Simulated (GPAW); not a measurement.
Planning a run of GPAW 26.7.0 on InS (Pnnm). The input:

```python
import json
import numpy as np
from gpaw.mpi import world
from gpaw import GPAW

calc = GPAW('gs.gpw').fixed_density(kpts={'size': (6, 2, 6), 'gamma': True},
    nbands=288,
    convergence={'bands': 247},
    txt='nscf.txt')
calc.write('full.gpw', mode='all')
res = {}
kpts = calc.get_ibz_k_points()
res['kpts'] = kpts
res['eigenvalues'] = [calc.get_eigenvalues(kpt=k) for k in range(len(kpts))]
res['n_electrons'] = calc.get_number_of_electrons()

if world.rank == 0:
    with open('result.json', 'w') as f:
        json.dump(res, f, default=lambda x: x.tolist())
```

The database entry behind the starting cell differs from later determinations by our own check (old, unrefined inner coordinates), so it need not match the best structure at ambient conditions.

```sh
mpirun -n 4 gpaw python run.py
```

The stored states that it reads are on a 6×2×6 mesh. Symmetry: Pnnm, No. 58, orthorhombic system. Conventional cell: a = 4.443 Å, b = 10.642 Å, c = 3.940 Å, α = 90.00°, β = 90.00°, γ = 90.00°. Nearest to In lie 3 S at 2.56 to 2.58 Å and 1 In at 2.80 Å. Nearest to S lie 3 In at 2.56 to 2.58 Å. Farther neighbours and most contacts between anions are not listed.

**Question.** Estimate wall time and host memory on 4 MPI ranks of Intel Xeon Platinum 8259CL at 2.50GHz (Skylake/Cascade Lake), shared host.

It took 5.7 min; on shared hardware allow 2.8 min to 11 min. Peak host memory was 1.7 GiB.

[Paths, hosts, dates, memory and timing lines, banners, echoed tables and standing remarks are left out of the program output.]

[Logs are printed without paths, hosts, clocks, repeated set-up lines and the standing remarks that a program may print on its own settings, such as how far it seeks lower states.]

[Runs of the session that timed out or met a known fault of the program may be left out.]

[Hosts, paths, dates, database ids (printed as entryN), source tags and the programs' standing remarks are cut or masked in the printed files.]
